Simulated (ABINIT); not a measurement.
## Converging GW for GaS (P6_3/mmc) in ABINIT

Wanted: a converged G0W0 gap of GaS (P6_3/mmc), or an estimate of the limit.

Program: ABINIT 10.8.3. Level of theory: PBE and many-body steps on it, plane waves. Results are calculated unless marked as measured.

Most raw output is cut from this account.

## (1) The structure

It takes space group P6_3/mmc (No. 194, hexagonal). The conventional cell has a = 3.585 Å, b = 3.585 Å, c = 15.500 Å, α = 90.00°, β = 90.00°, γ = 120.00°. Ga has 3 S at 2.34 Å and 1 Ga at 2.48 Å nearest. Nearest to S lie 3 Ga at 2.34 Å. Farther neighbours and most contacts between anions are not listed.

The cell and positions come from the Crystallography Open Database and are kept as given unless a step says otherwise.

## (2) Empty states on the mesh, 3×3×1 mesh, 498 bands

This step: ABINIT 10.8.3; DFT, PBE, plane waves, norm-conserving pseudopotentials.

The sums over transitions need many empty states on a uniform mesh; this step solves for them.

The input, run.abi:

```
acell 3*1.0 Angstrom
rprim 
  3.585000000019 -0.000000000004 0.000000000000
  -1.792500000006 3.104701072586 0.000000000000
  0.000000000000 0.000000000000 15.500000000000
ntypat 2
znucl 31 16
natom 8
typat 1 1 1 1 2 2 2 2
xred 
  0.333333333333 0.666666666667 0.170000000000
  0.666666666667 0.333333333333 0.670000000000
  0.333333333333 0.666666666667 0.330000000000
  0.666666666667 0.333333333333 0.830000000000
  0.333333333333 0.666666666667 0.600000000000
  0.666666666667 0.333333333333 0.100000000000
  0.333333333333 0.666666666667 0.900000000000
  0.666666666667 0.333333333333 0.400000000000
pp_dirpath "pseudos"
pseudos "Ga.upf, S.upf"
ecut 45
ngkpt 3 3 1
nshiftk 1
shiftk 0 0 0
kptopt 1
chksymbreak 0
iscf -2
irdden 1
istwfk *1
nband 498
nbdbuf 44
tolwfr 1e-09
nstep 60
prtvol 0
indata_prefix "in"
outdata_prefix "out"
tmpdata_prefix "tmp"
```

Command:

```console
$ OMP_NUM_THREADS=2 mpirun -n 3 abinit run.abi > log
```

Wall time 6.1 min (3 MPI ranks of Arm Neoverse V2, shared host); peak memory 0.95 GiB; 30 min of CPU time.

This step gave:

| Property | Result |
| --- | --- |
| gap | 1.643 eV |
| k of the valence top | 0, 0, 0 |
| k of the conduction bottom | 0, 0, 0 |
| least direct gap | 1.643 eV |
| k points computed | 3 |
| lowest point of the top converged band, above the valence top | 91.8931 eV |

On this mesh the gap is 1.643 eV.

The density comes from a self-consistent run that is not shown.

## (3) Screening, 3×3×1 mesh, 133 bands, screening to 50.9 eV

The RPA dielectric matrix is built and inverted for each q.

This step: RPA screening on PBE, plane waves, norm-conserving pseudopotentials.

Edit run.abi of step 2 so:

```diff
@@ -26,10 +26,11 @@
 chksymbreak 0
-iscf -2
-irdden 1
 istwfk *1
-nband 498
-nbdbuf 44
-tolwfr 1e-09
-nstep 60
-prtvol 0
+occopt 1
+irdwfk 1
+optdriver 3
+nband 133
+ecuteps 1.87
+inclvkb 2
+awtr 1
+symchi 1
 indata_prefix "in"
```

Command:

```console
$ OMP_NUM_THREADS=1 mpirun -n 8 abinit run.abi > log
```

It took 41 s on 8 MPI ranks; peak memory 3.8 GiB; 5.4 min of CPU time.

This step gave:

```
ε∞ with local fields, on this mesh, along the program's q direction : 9.870
the same without local fields                                       : 11.03
plasma frequency                                                    : 29.38 eV
plane waves in the screening matrix                                 : 139
```

Local fields lower ε∞ by 10 %. On a Γ-centred mesh this coarse the value itself is usually too large, while a short band sum pulls it down.

## (4) 133 bands, 50.9 eV

The self-energy is evaluated for the states that the input lists, and the levels follow from it, in one-shot runs by the linearised quasiparticle equation.

This step: G0W0 on PBE, plane waves, norm-conserving pseudopotentials.

Edit run.abi of step 3 so:

```diff
@@ -29,8 +29,15 @@
 irdwfk 1
-optdriver 3
+optdriver 4
 nband 133
+gwcalctyp 0
+ecutsigx 45
+symsigma 1
+nkptgw 1
+kptgw 
+  0.0000000000 0.0000000000 0.0000000000
+bdgw 
+  52 56
 ecuteps 1.87
-inclvkb 2
-awtr 1
-symchi 1
+irdscr 1
+ppmodel 1
 indata_prefix "in"
```

The job ended after 6.5 s (8 MPI ranks; peak memory 2.2 GiB; 51 s of CPU time).

Numbers from this step:

- G0W0 gap on the points computed: 2.709 eV
- starting gap on the mesh: 1.643 eV
- k of the valence top: 0, 0, 0
- k of the conduction bottom: 0, 0, 0
- Z at the valence top: 0.791
- Z at the conduction bottom: 0.805
- least direct G0W0 gap on the computed points: 2.709 eV

The gap on the mesh goes from 1.64 eV to 2.71 eV, a correction of +1.07 eV.

## (5) Screening, 3×3×1 mesh, 175 bands, screening to 67.5 eV

This step: RPA screening on PBE, plane waves, norm-conserving pseudopotentials.

Edit run.abi of step 4 so:

```diff
@@ -29,15 +29,8 @@
 irdwfk 1
-optdriver 4
-nband 133
-gwcalctyp 0
-ecutsigx 45
-symsigma 1
-nkptgw 1
-kptgw 
-  0.0000000000 0.0000000000 0.0000000000
-bdgw 
-  52 56
-ecuteps 1.87
-irdscr 1
-ppmodel 1
+optdriver 3
+nband 175
+ecuteps 2.48
+inclvkb 2
+awtr 1
+symchi 1
 indata_prefix "in"
```

It took 62 s on 8 MPI ranks; peak memory 4.1 GiB; 8.2 min of CPU time.

This step gave:

| Quantity | Value |
| --- | --- |
| ε∞ with local fields, on this mesh, along the program's q direction | 9.715 |
| the same without local fields | 11.04 |
| plasma frequency | 29.38 eV |
| plane waves in the screening matrix | 231 |

## (6) 175 bands, 67.5 eV

This step: G0W0 on PBE, plane waves, norm-conserving pseudopotentials.

Edit run.abi of step 5 so:

```diff
@@ -29,8 +29,15 @@
 irdwfk 1
-optdriver 3
+optdriver 4
 nband 175
+gwcalctyp 0
+ecutsigx 45
+symsigma 1
+nkptgw 1
+kptgw 
+  0.0000000000 0.0000000000 0.0000000000
+bdgw 
+  52 56
 ecuteps 2.48
-inclvkb 2
-awtr 1
-symchi 1
+irdscr 1
+ppmodel 1
 indata_prefix "in"
```

Elapsed: 7 s, on 8 MPI ranks; peak memory 2.2 GiB; 55 s of CPU time.

Numbers from this step:

* G0W0 gap on the points computed: 2.736 eV
* starting gap on the mesh: 1.643 eV
* k of the valence top: 0, 0, 0
* k of the conduction bottom: 0, 0, 0
* Z at the valence top: 0.787
* Z at the conduction bottom: 0.8
* least direct G0W0 gap on the computed points: 2.736 eV

Against G0W0 in ABINIT (3×3×1 mesh, 133 bands, screening to 50.9 eV, Godby-Needs plasmon pole), the gap moves by +0.027 eV.

## (7) Screening, 3×3×1 mesh, 240 bands, screening to 89.8 eV

This step: RPA screening on PBE, plane waves, norm-conserving pseudopotentials.

Edit run.abi of step 6 so:

```diff
@@ -29,15 +29,8 @@
 irdwfk 1
-optdriver 4
-nband 175
-gwcalctyp 0
-ecutsigx 45
-symsigma 1
-nkptgw 1
-kptgw 
-  0.0000000000 0.0000000000 0.0000000000
-bdgw 
-  52 56
-ecuteps 2.48
-irdscr 1
-ppmodel 1
+optdriver 3
+nband 240
+ecuteps 3.3
+inclvkb 2
+awtr 1
+symchi 1
 indata_prefix "in"
```

It took 93 s on 8 MPI ranks; peak memory 4.4 GiB; 12 min of CPU time.

This step gave:

```yaml
eps_infinity_with_local_fields_on_this_mesh_along_the_program_s_q_direction: 9.667
the_same_without_local_fields: 11.05
plasma_frequency: 29.38 eV
plane_waves_in_the_screening_matrix: 329
```

## (8) 240 bands, 89.8 eV

This step: G0W0 on PBE, plane waves, norm-conserving pseudopotentials.

Edit run.abi of step 7 so:

```diff
@@ -29,8 +29,15 @@
 irdwfk 1
-optdriver 3
+optdriver 4
 nband 240
+gwcalctyp 0
+ecutsigx 45
+symsigma 1
+nkptgw 1
+kptgw 
+  0.0000000000 0.0000000000 0.0000000000
+bdgw 
+  52 56
 ecuteps 3.3
-inclvkb 2
-awtr 1
-symchi 1
+irdscr 1
+ppmodel 1
 indata_prefix "in"
```

It took 8.3 s on 8 MPI ranks; peak memory 2.4 GiB.

Numbers from this step:

```
G0W0 gap on the points computed              : 2.743 eV
starting gap on the mesh                     : 1.643 eV
k of the valence top                         : 0, 0, 0
k of the conduction bottom                   : 0, 0, 0
least direct G0W0 gap on the computed points : 2.743 eV
```

Against G0W0 in ABINIT (3×3×1 mesh, 175 bands, screening to 67.5 eV, Godby-Needs plasmon pole), the gap moves by +0.007 eV.

## (9) Screening, 3×3×1 mesh, 330 bands, screening to 116.7 eV

This step: RPA screening on PBE, plane waves, norm-conserving pseudopotentials.

Edit run.abi of step 8 so:

```diff
@@ -29,15 +29,8 @@
 irdwfk 1
-optdriver 4
-nband 240
-gwcalctyp 0
-ecutsigx 45
-symsigma 1
-nkptgw 1
-kptgw 
-  0.0000000000 0.0000000000 0.0000000000
-bdgw 
-  52 56
-ecuteps 3.3
-irdscr 1
-ppmodel 1
+optdriver 3
+nband 330
+ecuteps 4.29
+inclvkb 2
+awtr 1
+symchi 1
 indata_prefix "in"
```

It took 2.3 min on 8 MPI ranks; peak memory 4.8 GiB.

This step gave:

- ε∞ with local fields, on this mesh, along the program's q direction: 9.656
- the same without local fields: 11.06
- plasma frequency: 29.38 eV
- plane waves in the screening matrix: 501

## (10) 330 bands, 116.7 eV

This step: G0W0 on PBE, plane waves, norm-conserving pseudopotentials.

Edit run.abi of step 9 so:

```diff
@@ -29,8 +29,15 @@
 irdwfk 1
-optdriver 3
+optdriver 4
 nband 330
+gwcalctyp 0
+ecutsigx 45
+symsigma 1
+nkptgw 1
+kptgw 
+  0.0000000000 0.0000000000 0.0000000000
+bdgw 
+  52 56
 ecuteps 4.29
-inclvkb 2
-awtr 1
-symchi 1
+irdscr 1
+ppmodel 1
 indata_prefix "in"
```

Elapsed: 13 s, on 8 MPI ranks; peak memory 2.9 GiB.

Numbers from this step:

* G0W0 gap on the points computed: 2.737 eV
* starting gap on the mesh: 1.643 eV
* k of the valence top: 0, 0, 0
* k of the conduction bottom: 0, 0, 0
* least direct G0W0 gap on the computed points: 2.737 eV

Against G0W0 in ABINIT (3×3×1 mesh, 240 bands, screening to 89.8 eV, Godby-Needs plasmon pole), the gap moves by −0.006 eV.

## (11) Screening, 3×3×1 mesh, 454 bands, screening to 149.7 eV

This step: RPA screening on PBE, plane waves, norm-conserving pseudopotentials.

Edit run.abi of step 10 so:

```diff
@@ -29,15 +29,8 @@
 irdwfk 1
-optdriver 4
-nband 330
-gwcalctyp 0
-ecutsigx 45
-symsigma 1
-nkptgw 1
-kptgw 
-  0.0000000000 0.0000000000 0.0000000000
-bdgw 
-  52 56
-ecuteps 4.29
-irdscr 1
-ppmodel 1
+optdriver 3
+nband 454
+ecuteps 5.5
+inclvkb 2
+awtr 1
+symchi 1
 indata_prefix "in"
```

Elapsed: 3.7 min, on 8 MPI ranks; peak memory 5.4 GiB; 30 min of CPU time.

Numbers from this step:

| Property | Result |
| --- | --- |
| ε∞ with local fields, on this mesh, along the program's q direction | 9.655 |
| the same without local fields | 11.06 |
| plasma frequency | 29.38 eV |
| plane waves in the screening matrix | 739 |

## (12) 454 bands, 149.7 eV

This step: G0W0 on PBE, plane waves, norm-conserving pseudopotentials.

Edit run.abi of step 11 so:

```diff
@@ -29,8 +29,15 @@
 irdwfk 1
-optdriver 3
+optdriver 4
 nband 454
+gwcalctyp 0
+ecutsigx 45
+symsigma 1
+nkptgw 1
+kptgw 
+  0.0000000000 0.0000000000 0.0000000000
+bdgw 
+  52 56
 ecuteps 5.5
-inclvkb 2
-awtr 1
-symchi 1
+irdscr 1
+ppmodel 1
 indata_prefix "in"
```

The job ended after 24 s (8 MPI ranks; peak memory 3.8 GiB).

Numbers from this step:

| Property | Result |
| --- | --- |
| G0W0 gap on the points computed | 2.742 eV |
| starting gap on the mesh | 1.643 eV |
| k of the valence top | 0, 0, 0 |
| k of the conduction bottom | 0, 0, 0 |
| least direct G0W0 gap on the computed points | 2.742 eV |

Against G0W0 in ABINIT (3×3×1 mesh, 330 bands, screening to 116.7 eV, Godby-Needs plasmon pole), the gap moves by +0.005 eV.

## (13) Side by side

Times are wall times on 8 MPI ranks of Arm Neoverse V2, shared host, good to a factor of about two. A run's time includes the screening step that it read.

| run | mesh | bands | screening cutoff (eV) | DFT gap (eV) | gap on the mesh (eV) | direct (eV) | ε∞ used | time |
| --- | --- | --- | --- | --- | --- | --- | --- | --- |
| 133 bands, 50.9 eV | 3×3×1 | 133 | 50.9 | 1.643 | 2.709 | 2.709 | 9.87 | 47 s |
| 175 bands, 67.5 eV | 3×3×1 | 175 | 67.5 | 1.643 | 2.736 | 2.736 | 9.72 | 69 s |
| 240 bands, 89.8 eV | 3×3×1 | 240 | 89.8 | 1.643 | 2.743 | 2.743 | 9.67 | 1.7 min |
| 330 bands, 116.7 eV | 3×3×1 | 330 | 116.7 | 1.643 | 2.737 | 2.737 | 9.66 | 2.5 min |
| 454 bands, 149.7 eV | 3×3×1 | 454 | 149.7 | 1.643 | 2.742 | 2.742 | 9.66 | 4.1 min |

## (14) Summary of results

```yaml
133_bands_50p9_ev: 2.709 eV
175_bands_67p5_ev: 2.736 eV
240_bands_89p8_ev: 2.743 eV
330_bands_116p7_ev: 2.737 eV
454_bands_149p7_ev: 2.742 eV
known_limits: not at the basis limit; no spin-orbit coupling; coarse k mesh
```

What this shows: From the first rung to the last the gap moves by +0.03 eV for 5.2 times the time. The gap turns back along the series, so no limit is drawn from it. In the G0W0 runs levels were corrected at 1 k point alone, so a gap called «on the mesh» is the least over those, and an edge elsewhere would be missed. A denser mesh or path gives a starting gap of 1.58 eV: the GW mesh misses a band edge, so its gaps are not the fundamental one. The 3×3×1 mesh is coarse for this cell, which bears on the long-range parts of exchange and screening. The many-body steps are scalar-relativistic: spin-orbit coupling is not in them.

[Paths, hosts, dates, memory and timing lines, banners, echoed tables and standing remarks are left out of the program output.]

[Logs are printed without paths, hosts, clocks, repeated set-up lines and the standing remarks that a program may print on its own settings, such as how far it seeks lower states.]

[Runs of the session that timed out or met a known fault of the program may be left out.]

[Hosts, paths, dates, database ids (printed as entryN), source tags and the programs' standing remarks are cut or masked in the printed files.]

[G0W0 gaps are taken among the corrected bands and points alone; a level outside them can change the order at an edge.]

[Where the unnamed code stands beside ABINIT at settings called matched, ABINIT's density can come from a denser mesh and the files from another edition; pairs whose starting gaps differed by over 0.03 eV were left out, so agreement reads better than it is.]
